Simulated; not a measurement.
# Formation energy and levels of the vacancy V_O in Li2O (Fm-3m)

Wanted: the transition levels of a vacancy in Li2O (Fm-3m), from a cell of 81 host atoms with 1 O taken out.

Method: place-levels on PBEsol runs: charge-transition levels and formation energies with image-charge correction and potential alignment at the atomic sites; PAW set soft_1.

### 1. Set-up

The cell holds 80 atoms: 54 Li and 26 O. Cell: a = 9.712 Å, b = 9.712 Å, c = 9.712 Å, α = 60.0°, β = 60.0°, γ = 60.0°. It derives from Li2O (space group Fm-3m). Nearest the centre at fractional (0.667, 0.333, 0.667): Li62 at 1.98 Å, Li58 at 1.98 Å, Li44 at 1.98 Å, Li40 at 1.98 Å, Li31 at 1.98 Å, Li34 at 1.98 Å, Li71 at 1.98 Å, Li68 at 1.98 Å.

The host's dielectric constants go in as inputs: 2.94 for the electrons alone, 7.44 with the ions, from a response run on this crystal (DFPT, PBEsol) at that run's own cell.

The cell's shortest repeat is 9.7 Å.

### 2. Charge states

A transition level is the Fermi level at which two charge states cost the same, so each charge needs its own total energy, at its own relaxed structure.

Each atom starts 0.05 Å or so off its site in a random direction: a symmetric start keeps its symmetry, and would miss off-centre moves and Jahn–Teller distortions. Forces are taken at one point at (¼, ¼, ¼). The cell holds 1 electron more than the neutral one, with a uniform background that keeps it neutral on the whole. The electron count is odd, so at least one spin is unpaired; this run locks the moment at 1 μB.

The sampling was tested on the host first: at the k-points planned (1x1x1 shifted 0.25 0.25 0.25) its energy lies 0.004 eV an atom from the dense-mesh value, under the bound of 0.02 eV set for this test; that bounds the host's error, not the defect's.

One state's input; the others differ in charge, spin, start and seed, and in occupations where the table says so.

Input file qm1_M1.relax/input.yaml:

```yaml
crystal:
  lattice:
    - [0.0, 6.86718926, 6.86718926]
    - [6.86718926, 0.0, 6.86718926]
    - [6.86718926, 6.86718926, 0.0]
  atoms:
    - { symbol: Li, position: [0.25, 0.25, 0.25] }
    - { symbol: Li, position: [0.08333333, 0.08333333, 0.08333333] }
[... 6 atom lines left out ...]
    - { symbol: O, position: [0.0, 0.0, 0.66666667] }
[... 5 atom lines left out ...]
    - { symbol: O, position: [0.0, 0.33333333, 0.33333333] }
[... 2 atom lines left out ...]
    - { symbol: O, position: [0.0, 0.33333333, 0.66666667] }
[... 12 atom lines left out ...]
    - { symbol: Li, position: [0.58333333, 0.25, 0.58333333] }
[... 2 atom lines left out ...]
    - { symbol: Li, position: [0.58333333, 0.25, 0.91666667] }
[... 4 atom lines left out ...]
    - { symbol: O, position: [0.33333333, 0.33333333, 0.0] }
    - { symbol: Li, position: [0.58333333, 0.58333333, 0.58333333] }
[... 3 atom lines left out ...]
    - { symbol: Li, position: [0.41666667, 0.41666667, 0.75] }
    - { symbol: O, position: [0.33333333, 0.33333333, 0.66666667] }
[... 8 atom lines left out ...]
    - { symbol: O, position: [0.33333333, 0.66666667, 0.66666667] }
[... 2 atom lines left out ...]
    - { symbol: O, position: [0.66666667, 0.0, 0.0] }
    - { symbol: Li, position: [0.91666667, 0.25, 0.58333333] }
[... 3 atom lines left out ...]
    - { symbol: Li, position: [0.75, 0.08333333, 0.75] }
    - { symbol: O, position: [0.66666667, 0.0, 0.66666667] }
[... 2 atom lines left out ...]
    - { symbol: O, position: [0.66666667, 0.33333333, 0.0] }
[... 1 atom line left out ...]
    - { symbol: Li, position: [0.75, 0.41666667, 0.41666667] }
    - { symbol: O, position: [0.66666667, 0.33333333, 0.33333333] }
[... 1 atom line left out ...]
    - { symbol: Li, position: [0.75, 0.41666667, 0.75] }
[... 5 atom lines left out ...]
    - { symbol: O, position: [0.66666667, 0.66666667, 0.33333333] }
[... 2 atom lines left out ...]
    - { symbol: O, position: [0.66666667, 0.66666667, 0.66666667] }
  host:
    repeats: [3, 3, 3]
    atoms:
      - { symbol: Li, position: [0.75, 0.75, 0.75] }
      - { symbol: Li, position: [0.25, 0.25, 0.25] }
      - { symbol: O, position: [0.0, 0.0, 0.0] }
total_charge: -1
basis:
  ecutwfc: 420
  xc_grid: 2
hamiltonian:
  xc: pbesol
  pseudopotentials: { kind: paw, paw: { folder: soft_1 }, xc_functional: pbe }
kpoints:
  mp_grid: { grid: [1, 1, 1], shift: [0.25, 0.25, 0.25] }
magnetization:
  spin_polarized: true
  initial_magnetization: 1
  spin_locking: { lock_magnetization: hard }
scf:
  occupations: { method: fixed }
  max_iter: 100
output:
  forces: true
  charged_corrections:
    epsilon: 2.94
    static_epsilon: 7.44
    defect_position: [0.666667, 0.333333, 0.666667]
relax:
  f_tol: 0.02
  max_steps: 80
  random_displacement: { amplitude: 0.05, seed: 5457 }
checkpoint:
  write: "../qm1_M1.relax.run"
  compress: false
  write_wavefunctions: true
  write_every: 100000
```

Launch:

```console
dft run input.yaml --threads 4 --pin off --max-ram 7536MiB --backend cpu --events-out ev --progress --plain --runs-dir out
```

Defect states can disperse in a cell of this size, so the energy is taken again at a 2×2×2 shifted mesh, on the relaxed structure.

The run of this state that the levels use, under PBEsol:

Input file qm1_M1.point/input.yaml:

```yaml
crystal:
  checkpoint: "../qm1_M1.relax.run"
  host: checkpoint
total_charge: -1
basis:
  ecutwfc: 420
  xc_grid: 2
hamiltonian:
  xc: pbesol
  pseudopotentials: { kind: paw, paw: { folder: soft_1 }, xc_functional: pbe }
kpoints:
  mp_grid: { grid: [2, 2, 2], shift: [0.5, 0.5, 0.5] }
magnetization:
  spin_polarized: true
  initial_magnetization: 1
  spin_locking: { lock_magnetization: hard }
scf:
  occupations: { method: fermi_dirac, width: 0.01 }
  max_iter: 100
output:
  forces: true
  eigenvalues: true
  charged_corrections:
    epsilon: 2.94
    static_epsilon: 7.44
    defect_position: [0.666667, 0.333333, 0.666667]
  eigenstates: { localisation: true }
  populations: true
  efg: {}
checkpoint:
  read: "../qm1_M1.relax.run"
  write: "../qm1_M1.point.run"
  compress: false
  write_wavefunctions: false
  write_every: 100000
```

Relaxations under PBEsol at one point at (¼, ¼, ¼); times on 4 threads of Arm Neoverse V1, shared host:

```csv
charge,moment (μB),occupations,outcome,steps,largest displacement against the far atoms (Å),time
−1,1,fixed,converged,6,0.14,95 s
0,0,fixed,converged,4,0.09,30 s
+1,1,fixed,converged,4,0.18,63 s
+2,0,fixed,converged,6,0.33,41 s
```

Single points under PBEsol at a 2×2×2 shifted mesh; times on 4 threads of Arm Neoverse V1, shared host:

```csv
charge,moment (μB),occupations,outcome,time
−1,1,fermi-dirac,converged,2.4 min
0,0,fermi-dirac,converged,64 s
+1,1,fermi-dirac,converged,2.4 min
+2,0,fermi-dirac,converged,63 s
```

Distances (Å) from the ideal centre to the nearest atoms after relaxation with PBEsol:

```csv
charge,moment (μB),1.,2.,3.,4.,5.,6.
−1,1,Li 2.03,Li 2.03,Li 2.03,Li 2.03,Li 2.03,Li 2.03
0,0,Li 2.06,Li 2.06,Li 2.06,Li 2.07,Li 2.07,Li 2.07
+1,1,Li 2.16,Li 2.16,Li 2.16,Li 2.16,Li 2.17,Li 2.17
+2,0,Li 2.30,Li 2.30,Li 2.30,Li 2.30,Li 2.30,Li 2.30
```

### 3. place-levels, PBEsol

A charged cell interacts with its images and the background, and its potential has another zero than the host's. place-levels removes the first by a point-charge model, screened by the static dielectric constant since the ions have relaxed around the charge, and the second by comparing potentials at atoms far from the defect.

The host is a run of the defect-free crystal in the same cutoffs, grids and k-points, so that basis and sampling errors cancel in part in the differences. The host is run in a cell of 3 atoms on a matching mesh. Its band edges are searched through the zone by a band path, so the gap is smaller than, or equal to, that on the mesh. Chemical potentials are energies per atom of O (O2 molecule), run with the same functional and cutoff.

Input file levels.point.yaml:

```yaml
host:
  run: host.point.run
states: [qm1_M1.point.run, q0.point.run, qp1_M1.point.run, qp2.point.run]
geometry_from:
  qm1_M1.point.run: qm1_M1.relax.run
  q0.point.run: q0.relax.run
  qp1_M1.point.run: qp1_M1.relax.run
  qp2.point.run: qp2.relax.run
  host.point.run: host.relax.run
chemical_potentials:
  O:
    energy: -558.291301
    dataset: <sha256 of the dataset>
epsilon: 2.94
static_epsilon: 7.44
vertical:
  - { from: qm1_M1.point.run, to: qm1_M1.point_neutral.run }
  - { from: qp1_M1.point.run, to: qp1_M1.point_neutral.run }
  - { from: qp2.point.run, to: qp2.point_neutral.run }
```

Launch:

```console
dft place-levels levels.point.yaml -- --threads 4 --pin off --max-ram 7536MiB
```

Numbers of over 12 decimals in the logs are rounded to 6 here.

What it wrote:

```text
[... repeated set-up lines and file paths are left out, and long positions are rounded to six places ...]
(+2/+1) 1.188 eV above the valence edge, 3.692 eV under the conduction edge
(+1/0) 2.551 eV above the valence edge, 2.330 eV under the conduction edge
(0/-1) 5.016 eV above the valence edge (+5.394 eV without the band-filling correction), in the conduction band
formation energy of charge +2: +2.957 eV with the Fermi level at the valence edge
formation energy of charge +1: +4.145 eV with the Fermi level at the valence edge
formation energy of charge 0: +6.696 eV with the Fermi level at the valence edge
formation energy of charge -1: +11.712 eV with the Fermi level at the valence edge
vertical -1 to 0: no energy, since no alignment is typed
  the change from vertical[0].from (qm1_M1.point.run) to vertical[0].to (qm1_M1.point_neutral.run): by its potential at epsilon 2.94 it stands at 0.666 0.333 0.667, with an rms radius of about 4.5 Å (2.6 2.6 2.6 Å across the planes of the cell's vectors); [...]
vertical +1 to 0: no energy, since no alignment is typed
  the change from vertical[1].from (qp1_M1.point.run) to vertical[1].to (qp1_M1.point_neutral.run): by its potential at epsilon 2.94 it stands at 0.666 0.333 0.667, with an rms radius of about 1.5 Å (0.8 0.8 0.8 Å across the planes of the cell's vectors); [...]
vertical +2 to 0: no energy, since no alignment is typed
  the change from vertical[2].from (qp2.point.run) to vertical[2].to (qp2.point_neutral.run): by its potential at epsilon 2.94 it stands at 0.667 0.333 0.667, with an rms radius of about 1.7 Å (1.0 1.0 1.0 Å across the planes of the cell's vectors); [...]
  edges by pbesol, gap 4.880 eV; the host is sampled to repeats of 19.42 Å
  the defect's cells are sampled to repeats of 19.42 Å, like sampling
  charge +2: -25631.5436 eV with its correction of +1.001 eV, at epsilon 7.44, aligned at sites: -0.1454 eV, mean over 30 atomic sites at or beyond 4.86 Å from the defect at [0.6667, 0.3333, 0.6667], with +0.000000 for the charge's moments and without [...]
  charge +1: -25627.4080 eV with its correction of +0.194 eV, at epsilon 7.44, aligned at sites: -0.1291 eV, mean over 30 atomic sites at or beyond 4.86 Å from the defect at [0.6667, 0.3333, 0.6667], with +0.000000 for the charge's moments and without [...]
  charge 0: +0.000 eV for its dipole among its images, +0.000 omitted
  charge -1: -25613.5684 eV with its correction of +0.324 eV, at epsilon 7.44, aligned at sites: -0.0005 eV, mean over 30 atomic sites at or beyond 4.86 Å from the defect at [0.6667, 0.3333, 0.6667], with +0.000000 for the charge's moments and without [...]
  of states[3] (qp2.point.run): it parts from the run that its charge is read beside by 2 carriers, of which the mean alone is read, by its potential at epsilon 2.94, taken for that of held ions (one typed too small widens it): that is narrow, but one of them [...]
  of states[2] (qp1_M1.point.run): its displacements don't fall off away from the defect: farther atoms stand 0.015 Å off the host's places. [...]
  of states[1] (q0.point.run): its alignment with the host at atomic sites is doubtful: the mean over the far sites moves by +0.0775 eV from their farther parts to their nearer, more than 0.05 eV. [...]
  of states[0] (qm1_M1.point.run): it parts from the run at its places by a charge that spreads by about 2.6 Å along one vector (1.4 Å or more is wide), by its potential at epsilon 2.94, taken for that of held ions (one typed too small widens it), where the [...]
  of vertical[0].from (qm1_M1.point.run): its displacements don't fall off away from the defect: farther atoms stand 0.015 Å off the host's places. [...]
  of vertical[0].to (qm1_M1.point_neutral.run): its displacements don't fall off away from the defect: farther atoms stand 0.015 Å off the host's places. [...]
  of vertical[1].from (qp1_M1.point.run): its displacements don't fall off away from the defect: farther atoms stand 0.015 Å off the host's places. [...]
  of vertical[1].to (qp1_M1.point_neutral.run): its displacements don't fall off away from the defect: farther atoms stand 0.015 Å off the host's places. [...]
  of vertical[2].from (qp2.point.run): its displacements don't fall off away from the defect: farther atoms stand 0.024 Å off the host's places. [...]
  of vertical[2].to (qp2.point_neutral.run): its displacements don't fall off away from the defect: farther atoms stand 0.024 Å off the host's places. [...]
```

It took 0.56 s on 4 threads of Arm Neoverse V1, shared host.

Under PBEsol the gap is 4.88 eV, (+2/+1) 1.19, (+1/0) 2.55, (0/−1) 5.02 (outside the gap) (with band filling) eV.

Levels between the charges placed, in eV above the valence top:

```csv
,gap (eV),(+2/+1),(+1/0),(0/−1)
PBEsol,4.88,1.19,2.55,5.02
```

Corrections by state:

```csv
charge,moment (μB),image terms and alignment (eV),band filling (eV),ε used,"over the lowest of its charge, as the program ranks them, band filling apart (eV)"
+2,0.0,1.001,-,7.44,0.000
+1,1.0,0.194,-,7.44,0.000
0,0.0,0.000,-,-,0.000
−1,1.0,0.324,-0.378,7.44,0.000
```

The charged structures listed were also run neutral, and place-levels reads from each pair, by the potential or the spins, how wide the charge is by which they differ; that can be the carrier of either run.

```csv
charge,rms radius (Å),spread where it is widest against the cell (Å),wide from (Å),reading
+2,1.7,0.98,1.37,narrow
+1,1.5,0.84,1.37,narrow
−1,4.5,2.61,1.37,wide
```

The neutral runs of these pairs need not share the spin of the lowest neutral state, and very wide values only mean spread over the cell.

From the program's caveats on the states, each cut to its opening words:

- charge +2: it parts from the run that its charge is read beside by 2 carriers, of which the mean alone is read, by its potential at epsilon 2.94, taken for that of held [...]
- charge +2: its displacements don't fall off away from the defect: farther atoms stand 0.024 Å off the host's places
- charge +1 (1 μB), −1 (1 μB): its displacements don't fall off away from the defect: farther atoms stand 0.015 Å off the host's places
- charge 0: its alignment with the host at atomic sites is doubtful: the mean over the far sites moves by +0.0775 eV from their farther parts to their nearer, more than [...]
- charge −1 (1 μB): it parts from the run at its places by a charge that spreads by about 2.6 Å along one vector (1.4 Å or more is wide), by its potential at epsilon 2.94, taken [...]
- charge −1 (1 μB): a band-filling correction moves a carrier to the host's band edge, which changes its energy by -0.378 eV
- charge −1 (1 μB): its alignment with the host at atomic sites is doubtful: the mean over the far sites moves by +0.0810 eV from their farther parts to their nearer, more than [...]
- charge −1 (1 μB): the host's ions (past the first shell or, of a walk that freed a part, those that it held) aren't shown at rest: they stand up to 0.050 Å off their sites, 1.00 [...]

(Part 1 of 2 ends here.)

[Logs are printed without paths, hosts, clocks, repeated set-up lines and the standing remarks that a program may print on its own settings, such as how far it seeks lower states.]

[Hosts, paths, dates, database ids (printed as entryN), source tags and the programs' standing remarks are cut or masked in the printed files.]

[Where a table of states has a column of steps, it counts the stored structures, which are thinned; the runs took as many ionic steps or more.]

[A defect's name tells the site on which it was built; relaxed atoms can leave that site.]

[For some hosts the program warned that the k-mesh of the response run may be too coarse for force constants and the static dielectric constant; such warnings are not shown here.]
